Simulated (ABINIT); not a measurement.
# Completion of the band sum in GW: Te2W (P6_3/mmc)

Aim: few bands, with and without a completion of the sum over empty states, for Te2W (P6_3/mmc).

Program: ABINIT 10.8.3. Level of theory: PBEsol and many-body steps on it, plane waves. Results are calculated unless marked as measured.

## (1) The structure

It takes space group P6_3/mmc (No. 194, hexagonal). The conventional cell has a = 3.562 Å, b = 3.562 Å, c = 14.847 Å, α = 90.00°, β = 90.00°, γ = 120.00°. Nearest to Te lie 3 W at 2.73 Å. Nearest to W lie 6 Te at 2.73 Å. Farther neighbours and most contacts between anions are not listed.

The cell and positions are those that the Materials Project relaxed with its own functionals (PBE, PBE+U or r2SCAN), kept fixed. Spin-orbit coupling is left out unless a step names it.

## (2) Empty states on the mesh, 3×3×1 mesh, 298 bands

This step: ABINIT 10.8.3; DFT, PBEsol, plane waves, norm-conserving pseudopotentials.

The sums over transitions need many empty states on a uniform mesh; this step solves for them.

run.abi reads:

```
acell 3*1.0 Angstrom
rprim 
  3.561546647824 -0.000000000006 0.000000000000
  -1.780773323907 3.084389873782 0.000000000000
  0.000000000000 0.000000000000 14.847225700000
ntypat 2
znucl 52 74
natom 6
typat 1 1 1 1 2 2
xred 
  0.333333333333 0.666666666667 0.870815100000
  0.666666666667 0.333333333333 0.129184900000
  0.666666666667 0.333333333333 0.370815100000
  0.333333333333 0.666666666667 0.629184900000
  0.333333333333 0.666666666667 0.250000000000
  0.666666666667 0.333333333333 0.750000000000
pp_dirpath "pseudos"
pseudos "Te.upf, W.upf"
ecut 34
ngkpt 3 3 1
nshiftk 1
shiftk 0 0 0
kptopt 1
chksymbreak 0
iscf -2
irdden 1
istwfk *1
nband 298
nbdbuf 26
tolwfr 1e-09
nstep 60
prtvol 0
indata_prefix "in"
outdata_prefix "out"
tmpdata_prefix "tmp"
```

Launch:

```bash
OMP_NUM_THREADS=1 mpirun -n 8 abinit run.abi > log
```

Numbers of over 12 decimals in the logs are rounded to 6 here.

Output:

```text
.Version 10.8.3 of ABINIT. v10.8.2 released Aug 2026.

 Symmetries : space group P6_3/m m c (#194); Bravais hP (primitive hexag.)
[... echo of the input left out ...]
== DATASET  1 ==================================================================
-   mpi_nproc: 8, omp_nthreads: 1 (-1 if OMP is not activated)
-    --> not optimal distribution: autoparal keyword recommended in input file <--

--- !DatasetInfo
iteration_state: {dtset: 1, }
dimensions: {natom: 6, nkpt: 3, mband: 298, nsppol: 1, nspinor: 1, nspden: 1, mpw: 10443, }
cutoff_energies: {ecut:  34.0, pawecutdg:  -1.0, }
[...]
2.59834    2.59834    2.60790    2.60790    2.61856    2.62988    2.63560    2.63875
   2.63875    2.64175    2.64175    2.65915    2.65915    2.70727    2.70858    2.71463
   2.72013    2.74074
 prteigrs : prtvol=0 or 1, do not print more k-points.

== END DATASET(S) ==============================================================
================================================================================

 -outvars: echo values of variables after computation  --------
            nband         298
             nkpt           3
          spgroup         194
 [... the other variables as echoed above ...]

 Calculation completed.
```

It took 4.8 min on 8 MPI ranks of Intel Xeon Platinum 8488C (Sapphire Rapids), shared host; peak memory 0.85 GiB.

This step gave:

```yaml
gap: 0.9396 eV
k_of_the_valence_top: 0.3333, 0.3333, 0
k_of_the_conduction_bottom: 0.3333, 0.3333, 0
least_direct_gap: 0.9396 eV
k_points_computed: 3
lowest_point_of_the_top_converged_band_above_the_valence_top: 61.3573 eV
```

On this mesh the gap is 0.940 eV.

The density comes from a self-consistent run that is not shown.

## (3) Screening, 3×3×1 mesh, 272 bands, screening to 152.4 eV

The RPA dielectric matrix is built and inverted for each q.

This step: RPA screening on PBEsol, plane waves, norm-conserving pseudopotentials.

run.abi, as its differences from that of step 2:

```diff
@@ -24,10 +24,11 @@
 chksymbreak 0
-iscf -2
-irdden 1
 istwfk *1
-nband 298
-nbdbuf 26
-tolwfr 1e-09
-nstep 60
-prtvol 0
+occopt 1
+irdwfk 1
+optdriver 3
+nband 272
+ecuteps 5.6
+inclvkb 2
+awtr 1
+symchi 1
 indata_prefix "in"
```

Output:

```text
.Version 10.8.3 of ABINIT. v10.8.2 released Aug 2026.

 Symmetries : space group P6_3/m m c (#194); Bravais hP (primitive hexag.)
[... echo of the input left out ...]
== DATASET  1 ==================================================================
-   mpi_nproc: 8, omp_nthreads: 1 (-1 if OMP is not activated)

--- !DatasetInfo
iteration_state: {dtset: 1, }
dimensions: {natom: 6, nkpt: 3, mband: 272, nsppol: 1, nspinor: 1, nspden: 1, mpw: 10443, }
cutoff_energies: {ecut:  34.0, pawecutdg:  -1.0, }
electrons: {nelect:   9.20000000E+01, charge:   0.00000000E+00, occopt:   1.00000000E+00, tsmear:   1.00000000E-02, }

 SCREENING: Calculation of the susceptibility and dielectric matrices

 Based on a program developped by R.W. Godby, V. Olevano, G. Onida, and L. Reining.
 Incorporated in ABINIT by V. Olevano, G.-M. Rignanese, and M. Torrent.
.Using double precision arithmetic ; gwpc =  8

[... cell and pseudopotentials left out ...]
--------------------------------------------------------------------------------

 ==== K-mesh for the wavefunctions ====
 Number of points in the irreducible wedge :     3
[... list of points left out ...]
 Together with 24 symmetry operations and time-reversal symmetry
 yields     9 points in the full Brillouin Zone.

 ==== Q-mesh for the screening function ====
 Number of points in the irreducible wedge :     3
[... list of points left out ...]
 Together with 24 symmetry operations and time-reversal symmetry
 yields     9 points in the full Brillouin Zone.

 setmesh: FFT mesh size selected  =    24x   24x  108
          total number of points  =        62208

 vcoul_init : cutoff-mode = AUXILIARY_FUNCTION
 q-points for optical limit:   1
     1)      0.000010    0.000020    0.000030

- screening: taking advantage of time-reversal symmetry
- Maximum band index for partially occupied states nbvw = 46
- Remaining bands to be divided among processors   nbcw = 226
- Number of bands treated by each node ~28

 Number of electrons calculated from density =   92.0000; Expected =   92.0000
 average of density, n =  0.083587
 r_s =    1.4188
 omega_plasma =   27.8885 [eV]

 calculating chi0 at frequencies [eV] :
  1    0.000000E+00    0.000000E+00
  2    0.000000E+00    2.788846E+01

--------------------------------------------------------------------------------
  q-point number  1        q = ( 0.000000, 0.000000, 0.000000) [r.l.u.]
--------------------------------------------------------------------------------
[... chi0 elements left out ...]
 For q-point:  0.000010 0.000020 0.000030
  dielectric constant =  27.5445
  dielectric constant without local fields =  32.0707

  Average fulfillment of the sum rule on Im[epsilon] for q-point    1 :     87.21  [%]
[... wings left out ...]
  q-point number  2        q = ( 0.333333, 0.000000, 0.000000) [r.l.u.]
--------------------------------------------------------------------------------
[... chi0 elements left out ...]
  Average fulfillment of the sum rule on Im[epsilon] for q-point    2 :     81.54  [%]

 [... 1 further q-points ...]
```

Wall time 2.3 min (8 MPI ranks); peak memory 3.8 GiB.

Numbers from this step:

```yaml
eps_infinity_with_local_fields_on_this_mesh_along_the_program_s_q_direction: 27.54
the_same_without_local_fields: 32.07
plasma_frequency: 27.89 eV
plane_waves_in_the_screening_matrix: 713
```

Local fields lower ε∞ by 14 %. On a Γ-centred mesh this coarse the value itself is usually too large, while a short band sum pulls it down.

## (4) 272 bands

The self-energy is evaluated for the states that the input lists, and the levels follow from it, in one-shot runs by the linearised quasiparticle equation.

This step: G0W0 on PBEsol, plane waves, norm-conserving pseudopotentials.

run.abi, as its differences from that of step 3:

```diff
@@ -27,8 +27,17 @@
 irdwfk 1
-optdriver 3
+optdriver 4
 nband 272
+gwcalctyp 0
+ecutsigx 34
+symsigma 1
+nkptgw 2
+kptgw 
+  0.3333333333 0.3333333333 0.0000000000
+  0.0000000000 0.0000000000 0.0000000000
+bdgw 
+  45 48
+  45 48
 ecuteps 5.6
-inclvkb 2
-awtr 1
-symchi 1
+irdscr 1
+ppmodel 1
 indata_prefix "in"
```

Output:

```text
.Version 10.8.3 of ABINIT. v10.8.2 released Aug 2026.

 Symmetries : space group P6_3/m m c (#194); Bravais hP (primitive hexag.)
[... echo of the input left out ...]
== DATASET  1 ==================================================================
-   mpi_nproc: 8, omp_nthreads: 1 (-1 if OMP is not activated)

--- !DatasetInfo
iteration_state: {dtset: 1, }
dimensions: {natom: 6, nkpt: 3, mband: 272, nsppol: 1, nspinor: 1, nspden: 1, mpw: 10443, }
cutoff_energies: {ecut:  34.0, pawecutdg:  -1.0, }
electrons: {nelect:   9.20000000E+01, charge:   0.00000000E+00, occopt:   1.00000000E+00, tsmear:   1.00000000E-02, }

 SIGMA: Calculation of the GW corrections

 Based on a program developped by R.W. Godby, V. Olevano, G. Onida, and L. Reining.
 Incorporated in ABINIT by V. Olevano, G.-M. Rignanese, and M. Torrent.
.Using double precision arithmetic ; gwpc =  8

[... cell and pseudopotentials left out ...]
--------------------------------------------------------------------------------

 ==== K-mesh for the wavefunctions ====
 Number of points in the irreducible wedge :     3
[... list of points left out ...]
 Together with 24 symmetry operations and time-reversal symmetry
 yields     9 points in the full Brillouin Zone.

 ==== Q-mesh for screening function ====
 Number of points in the irreducible wedge :     3
[... list of points left out ...]
 Together with 24 symmetry operations and time-reversal symmetry
 yields     9 points in the full Brillouin Zone.

 vcoul_init : cutoff-mode = AUXILIARY_FUNCTION
 q-points for optical limit:   1
     1)      0.000010    0.000020    0.000030
 setmesh: FFT mesh size selected  =    32x   32x  150
          total number of points  =       153600

 Number of electrons calculated from density =   92.0000; Expected =   92.0000
 average of density, n =  0.083587
 r_s =    1.4188
 omega_plasma =   27.8885 [eV]

 === KS Band Gaps ===
  >>>> For spin  1
   Minimum direct gap =   0.9397 [eV], located at k-point      :   0.3333  0.3333  0.0000
   Fundamental gap    =   0.9397 [eV], Top of valence bands at :   0.3333  0.3333  0.0000
                                       Bottom of conduction at :   0.3333  0.3333  0.0000
 SIGMA fundamental parameters:
 PLASMON POLE MODEL  1
 number of plane-waves for SigmaX                10399
 number of plane-waves for SigmaC and W            713
 number of plane-waves for wavefunctions         10399
 number of bands                                   272
 number of independent spin polarizations            1
 number of spinorial components                      1
 number of k-points in IBZ                           3
 number of q-points in IBZ                           3
 number of symmetry operations                      24
 number of k-points in BZ                            9
 number of q-points in BZ                            9
 number of frequencies for dSigma/dE                 9
 frequency step for dSigma/dE [eV]                0.25
 number of omega for Sigma on real axis              0
 max omega for Sigma on real axis  [eV]           0.00
 zcut for avoiding poles [eV]                     0.10

 EPSILON^-1 parameters (SCR file):
 dimension of the eps^-1 matrix on file            713
 dimension of the eps^-1 matrix used               713
 number of plane-waves for wavefunctions         10399
 number of bands                                   272
 number of q-points in IBZ                           3
 number of frequencies                               2
 number of real frequencies                          1
 number of imag frequencies                          1

 matrix elements of self-energy operator (all in [eV])

 Perturbative Calculation

--- !SelfEnergy_ee
iteration_state: {dtset: 1, }
kpoint     : [   0.333,    0.333,    0.000, ]
spin       : 1
KS_gap     :    0.940
QP_gap     :    1.531
Delta_QP_KS:    0.591
data: !SigmaeeData |
     Band     E0 <VxcDFT>   SigX SigC(E0)      Z dSigC/dE  Sig(E)    E-E0       E
       45   7.168 -14.377 -15.386   1.004   0.775  -0.290 -14.381  -0.004   7.164
       46   7.323 -14.879 -15.848   0.992   0.774  -0.292 -14.862   0.017   7.340
       47   8.263 -15.555 -10.612  -4.152   0.769  -0.300 -14.946   0.608   8.871
       48   8.263 -15.555 -10.612  -4.152   0.769  -0.300 -14.946   0.608   8.871

--- !SelfEnergy_ee
iteration_state: {dtset: 1, }
kpoint     : [   0.000,    0.000,    0.000, ]
spin       : 1
KS_gap     :    3.023
QP_gap     :    2.941
Delta_QP_KS:   -0.082
data: !SigmaeeData |
     Band     E0 <VxcDFT>   SigX SigC(E0)      Z dSigC/dE  Sig(E)    E-E0       E
       45   6.478 -13.801 -14.633   0.855   0.777  -0.286 -13.783   0.018   6.496
       46   7.254 -15.013 -15.556   0.608   0.776  -0.288 -14.962   0.051   7.304
       47  10.277 -13.982 -10.386  -3.635   0.790  -0.266 -14.013  -0.031  10.246
       48  10.277 -13.982 -10.386  -3.635   0.790  -0.266 -14.013  -0.031  10.246

== END DATASET(S) ==============================================================
================================================================================

 -outvars: echo values of variables after computation  --------
           etotal      0.0000000000E+00
            nband         272
             nkpt           3
          spgroup         194
 [... the other variables as echoed above ...]

 Calculation completed.
```

Wall time 32 s (8 MPI ranks); peak memory 2.8 GiB.

This step gave:

| Property | Result |
| --- | --- |
| G0W0 gap on the points computed | 1.531 eV |
| starting gap on the mesh | 0.9396 eV |
| k of the valence top | 0.3333, 0.3333, 0 |
| k of the conduction bottom | 0.3333, 0.3333, 0 |
| Z at the valence top | 0.774 |
| Z at the conduction bottom | 0.769 |
| least direct G0W0 gap on the computed points | 1.531 eV |

The gap on the mesh goes from 0.94 eV to 1.53 eV, a correction of +0.59 eV.

## (5) Screening, 3×3×1 mesh, 66 bands, screening to 152.4 eV

This step: RPA screening on PBEsol, plane waves, norm-conserving pseudopotentials.

run.abi, as its differences from that of step 4:

```diff
@@ -27,17 +27,8 @@
 irdwfk 1
-optdriver 4
-nband 272
-gwcalctyp 0
-ecutsigx 34
-symsigma 1
-nkptgw 2
-kptgw 
-  0.3333333333 0.3333333333 0.0000000000
-  0.0000000000 0.0000000000 0.0000000000
-bdgw 
-  45 48
-  45 48
+optdriver 3
+nband 66
 ecuteps 5.6
-irdscr 1
-ppmodel 1
+inclvkb 2
+awtr 1
+symchi 1
 indata_prefix "in"
```

Output:

```text
.Version 10.8.3 of ABINIT. v10.8.2 released Aug 2026.

 Symmetries : space group P6_3/m m c (#194); Bravais hP (primitive hexag.)
[... echo of the input left out ...]
== DATASET  1 ==================================================================
-   mpi_nproc: 8, omp_nthreads: 1 (-1 if OMP is not activated)

--- !DatasetInfo
iteration_state: {dtset: 1, }
dimensions: {natom: 6, nkpt: 3, mband: 66, nsppol: 1, nspinor: 1, nspden: 1, mpw: 10443, }
cutoff_energies: {ecut:  34.0, pawecutdg:  -1.0, }
electrons: {nelect:   9.20000000E+01, charge:   0.00000000E+00, occopt:   1.00000000E+00, tsmear:   1.00000000E-02, }

 SCREENING: Calculation of the susceptibility and dielectric matrices

 Based on a program developped by R.W. Godby, V. Olevano, G. Onida, and L. Reining.
 Incorporated in ABINIT by V. Olevano, G.-M. Rignanese, and M. Torrent.
.Using double precision arithmetic ; gwpc =  8

[... cell and pseudopotentials left out ...]
--------------------------------------------------------------------------------

 ==== K-mesh for the wavefunctions ====
 Number of points in the irreducible wedge :     3
[... list of points left out ...]
 Together with 24 symmetry operations and time-reversal symmetry
 yields     9 points in the full Brillouin Zone.

 ==== Q-mesh for the screening function ====
 Number of points in the irreducible wedge :     3
[... list of points left out ...]
 Together with 24 symmetry operations and time-reversal symmetry
 yields     9 points in the full Brillouin Zone.

 setmesh: FFT mesh size selected  =    24x   24x  108
          total number of points  =        62208

 vcoul_init : cutoff-mode = AUXILIARY_FUNCTION
 q-points for optical limit:   1
     1)      0.000010    0.000020    0.000030

- screening: taking advantage of time-reversal symmetry
- Maximum band index for partially occupied states nbvw = 46
- Remaining bands to be divided among processors   nbcw = 20
- Number of bands treated by each node ~2

 Number of electrons calculated from density =   92.0000; Expected =   92.0000
 average of density, n =  0.083587
 r_s =    1.4188
 omega_plasma =   27.8885 [eV]

 calculating chi0 at frequencies [eV] :
  1    0.000000E+00    0.000000E+00
  2    0.000000E+00    2.788846E+01

--------------------------------------------------------------------------------
  q-point number  1        q = ( 0.000000, 0.000000, 0.000000) [r.l.u.]
--------------------------------------------------------------------------------
[... chi0 elements left out ...]
 For q-point:  0.000010 0.000020 0.000030
  dielectric constant =  26.7569
  dielectric constant without local fields =  31.7422

  Average fulfillment of the sum rule on Im[epsilon] for q-point    1 :     35.11  [%]
[... wings left out ...]
  q-point number  2        q = ( 0.333333, 0.000000, 0.000000) [r.l.u.]
--------------------------------------------------------------------------------
[... chi0 elements left out ...]
  Average fulfillment of the sum rule on Im[epsilon] for q-point    2 :     24.63  [%]

 [... 1 further q-points ...]
```

The job ended after 26 s (8 MPI ranks; peak memory 2.7 GiB).

This step gave:

- ε∞ with local fields, on this mesh, along the program's q direction: 26.76
- the same without local fields: 31.74
- plasma frequency: 27.89 eV
- plane waves in the screening matrix: 713

(Part 1 of 2 ends here.)

[Paths, hosts, dates, memory and timing lines, banners, echoed tables and standing remarks are left out of the program output.]

[Logs are printed without paths, hosts, clocks, repeated set-up lines and the standing remarks that a program may print on its own settings, such as how far it seeks lower states.]

[Runs of the session that timed out or met a known fault of the program may be left out.]

[Hosts, paths, dates, database ids (printed as entryN), source tags and the programs' standing remarks are cut or masked in the printed files.]

[G0W0 gaps are taken among the corrected bands and points alone; a level outside them can change the order at an edge.]

[Where the unnamed code stands beside ABINIT at settings called matched, ABINIT's density can come from a denser mesh and the files from another edition; pairs whose starting gaps differed by over 0.03 eV were left out, so agreement reads better than it is.]
